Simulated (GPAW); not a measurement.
# Quasiparticle gap of NaYS2 (R-3m) in GPAW

Aim: the G0W0 gap of NaYS2 (R-3m) on LDA, step by step.

Main program and level: GPAW 26.7.0; LDA and many-body steps on it, plane waves.

This is a report of a sequence of runs, with most program output left out.

### 1. The starting structure

The structure is trigonal, space group R-3m (No. 166). The conventional cell has a = 3.960 Å, b = 3.960 Å, c = 19.867 Å, α = 90.00°, β = 90.00°, γ = 120.00°. Na has 6 S at 2.91 Å nearest. Y has 6 S at 2.74 Å nearest. Nearest to S lie 3 Y at 2.74 Å and 3 Na at 2.91 Å. Farther neighbours and most contacts between anions are not listed.

As a file:

```
Na Y S
1.0
     1.98020    1.14327    6.62233
    -1.98020    1.14327    6.62233
     0.00000   -2.28654    6.62233
Na Y S
1 1 2
Cartesian
  0.0000 0.0000 0.0000
  0.0000 0.0000 9.9335
  0.0000 0.0000 4.8197
  0.0000 0.0000 15.0473
```

The cell and positions come from the Crystallography Open Database and are kept as given unless a step says otherwise.

### 2. Ground state

This step: GPAW 26.7.0; DFT, LDA, plane waves, PAW.

The ground-state density comes first.

Contents of run.py:

```python
import json
import numpy as np
from gpaw.mpi import world
from ase import Atoms
from gpaw import GPAW, PW, FermiDirac

atoms = Atoms(['Na', 'Y', 'S', 'S'],
    cell=[[1.9802000000, 1.1432690030, 6.6223333333],
      [-1.9802000000, 1.1432690030, 6.6223333333],
      [0.0000000000, -2.2865380061, 6.6223333333]],
    scaled_positions=[[0.0000000000, 0.0000000000, 0.0000000000],
      [0.5000000000, 0.5000000000, 0.5000000000],
      [0.2426000000, 0.2426000000, 0.2426000000],
      [0.7574000000, 0.7574000000, 0.7574000000]],
    pbc=(True, True, True))
calc = GPAW(mode=PW(450),
    xc='LDA',
    kpts={'size': (8, 8, 8), 'gamma': True},
    occupations=FermiDirac(0.001),
    nbands=-8,
    convergence={'density': 1e-6, 'bands': -3},
    maxiter=100,
    txt='gs.txt')
atoms.calc = calc
res = {'energy': atoms.get_potential_energy()}
kpts = calc.get_ibz_k_points()
res['kpts'] = kpts
res['eigenvalues'] = [calc.get_eigenvalues(kpt=k) for k in range(len(kpts))]
res['n_electrons'] = calc.get_number_of_electrons()
calc.write('gs.gpw')

if world.rank == 0:
    with open('result.json', 'w') as f:
        json.dump(res, f, default=lambda x: x.tolist())
```

Command:

```
$ mpirun -n 4 gpaw python run.py
```

The job ended after 38 s (4 MPI ranks of Arm Neoverse V1, shared host; peak memory 0.97 GiB; 2.5 min of CPU time).

This step gave:

| Item | Value |
| --- | --- |
| total energy | -23.70 eV |
| gap | 2.109 eV |
| k of the valence top | 0, 0, 0 |
| k of the conduction bottom | 0.5, 0.5, 0 |
| least direct gap | 2.931 eV |

The gap is indirect, with the least direct gap 0.82 eV higher.

### 3. Empty states on the mesh, 4×4×4 mesh, 82 bands

The sums over transitions need many empty states on a uniform mesh; this step solves for them.

Contents of run.py:

```python
import json
import numpy as np
from gpaw.mpi import world
from gpaw import GPAW

calc = GPAW('gs.gpw').fixed_density(kpts={'size': (4, 4, 4), 'gamma': True},
    nbands=95,
    convergence={'bands': 82},
    txt='nscf.txt')
calc.write('full.gpw', mode='all')
res = {}
kpts = calc.get_ibz_k_points()
res['kpts'] = kpts
res['eigenvalues'] = [calc.get_eigenvalues(kpt=k) for k in range(len(kpts))]
res['n_electrons'] = calc.get_number_of_electrons()

if world.rank == 0:
    with open('result.json', 'w') as f:
        json.dump(res, f, default=lambda x: x.tolist())
```

Command:

```
$ mpirun -n 4 gpaw python run.py
```

It took 39 s on 4 MPI ranks; peak memory 1.1 GiB; 2.6 min of CPU time.

This step gave:

```yaml
gap: 2.109 eV
k_of_the_valence_top: 0, 0, 0
k_of_the_conduction_bottom: 0.5, 0.5, 0
least_direct_gap: 2.931 eV
k_points_computed: 13
lowest_point_of_the_top_converged_band_above_the_valence_top: 39.58 eV
```

On this mesh the gap is 2.109 eV.

### 4. Screening and self-energy, 4×4×4 mesh, 72 bands, screening to 50 eV

G0W0 replaces the xc potential by the self-energy, built once from these orbitals. Only a window of levels is corrected, while the sums run over the empty bands that the input names.

This step: G0W0 on LDA, plane waves, PAW.

Contents of run.py:

```python
import json
import numpy as np
from gpaw.mpi import world
from gpaw.response.g0w0 import G0W0

gw = G0W0('full.gpw',
    filename='gw',
    kpts=[0, 10],
    bands=(13, 17),
    ecut=50,
    nbands=72,
    integrate_gamma='WS',
    ppa=True)
gw.calculate()
res = {mode: {k: v for k, v in r.items() if k != 'sigma_eskwn'}
       for mode, r in gw.all_results.items()}

if world.rank == 0:
    with open('result.json', 'w') as f:
        json.dump(res, f, default=lambda x: x.tolist())
```

Command:

```
$ mpirun -n 4 gpaw python run.py
```

The job ended after 98 s (4 MPI ranks; peak memory 2.1 GiB; 6.5 min of CPU time).

This step gave:

| Item | Value |
| --- | --- |
| G0W0 gap on the points computed | 3.538 eV |
| least direct G0W0 gap on the computed points | 4.503 eV |
| Z at the valence top | 0.7899 |
| Z at the conduction bottom | 0.8172 |
| starting gap on the mesh | 2.109 eV |
| k of the valence top | 0, 0, 0 |
| k of the conduction bottom | 0.5, 0.5, 0 |

The gap on the mesh goes from 2.11 eV to 3.54 eV, a correction of +1.43 eV.

Limits: finite bands, cutoff and mesh; no spin-orbit coupling. v1 is the top filled band, c1 the lowest empty one. The levels before and after the correction (eV, zero at the valence-band top of each column):

|  | conduction bottom | valence top |
| --- | --- | --- |
| Kohn-Sham | 2.11 | 0.00 |
| G0W0 | 3.54 | 0.00 |

|  | level | energy (eV) |
| --- | --- | --- |
| Kohn-Sham | Γ v2-v1 | 0.000 |
| Kohn-Sham | Γ c1-c2 | 3.357 |
| Kohn-Sham | (0.5 0.5 0) v2 | -0.870 |
| Kohn-Sham | (0.5 0.5 0) v1 | -0.822 |
| Kohn-Sham | (0.5 0.5 0) c1 | 2.109 |
| Kohn-Sham | (0.5 0.5 0) c2 | 5.069 |
| G0W0 | Γ v2-v1 | 0.000 |
| G0W0 | Γ c1-c2 | 5.176 |
| G0W0 | (0.5 0.5 0) v2 | -1.016 |
| G0W0 | (0.5 0.5 0) v1 | -0.965 |
| G0W0 | (0.5 0.5 0) c1 | 3.538 |
| G0W0 | (0.5 0.5 0) c2 | 6.969 |

### 5. Where the time went

Times are wall times on 4 MPI ranks of Arm Neoverse V1, shared host, good to a factor of about two.

| step | time | share | memory (GiB) |
| --- | --- | --- | --- |
| ground state | 38 s | 22 % | 0.97 |
| empty states on the mesh | 39 s | 22 % | 1.1 |
| screening and self-energy | 98 s | 56 % | 2.1 |

### 6. Summary of results

- LDA gap: 2.11 eV, indirect
- G0W0 gap on the mesh: 3.54 eV
- GW settings: 4×4×4 mesh, 72 bands, screening to 50 eV, Godby-Needs plasmon pole
- known limits: not at the basis limit; no spin-orbit coupling

G0W0 moves the gap on the mesh from 2.11 eV to 3.54 eV (+1.43 eV), with Z of 0.79 and 0.82 at the edges. Only 2 of the mesh's irreducible points were corrected, so a valley elsewhere could overtake. The dearest step here is «screening and self-energy». Bands and cutoff are finite, so the gap is not at the basis limit. The miss can reach some tenths of an eV and take either sign; the mesh is an error of its own. These stock PAW sets were not made for GW. In the G0W0 run levels were corrected at 2 k points alone, so a gap called «on the mesh» is the least over those, and an edge elsewhere would be missed. The many-body steps are scalar-relativistic: spin-orbit coupling is not in them.

[Paths, hosts, dates, memory and timing lines, banners, echoed tables and standing remarks are left out of the program output.]

[Logs are printed without paths, hosts, clocks, repeated set-up lines and the standing remarks that a program may print on its own settings, such as how far it seeks lower states.]

[Runs of the session that timed out or met a known fault of the program may be left out.]

[Hosts, paths, dates, database ids (printed as entryN), source tags and the programs' standing remarks are cut or masked in the printed files.]
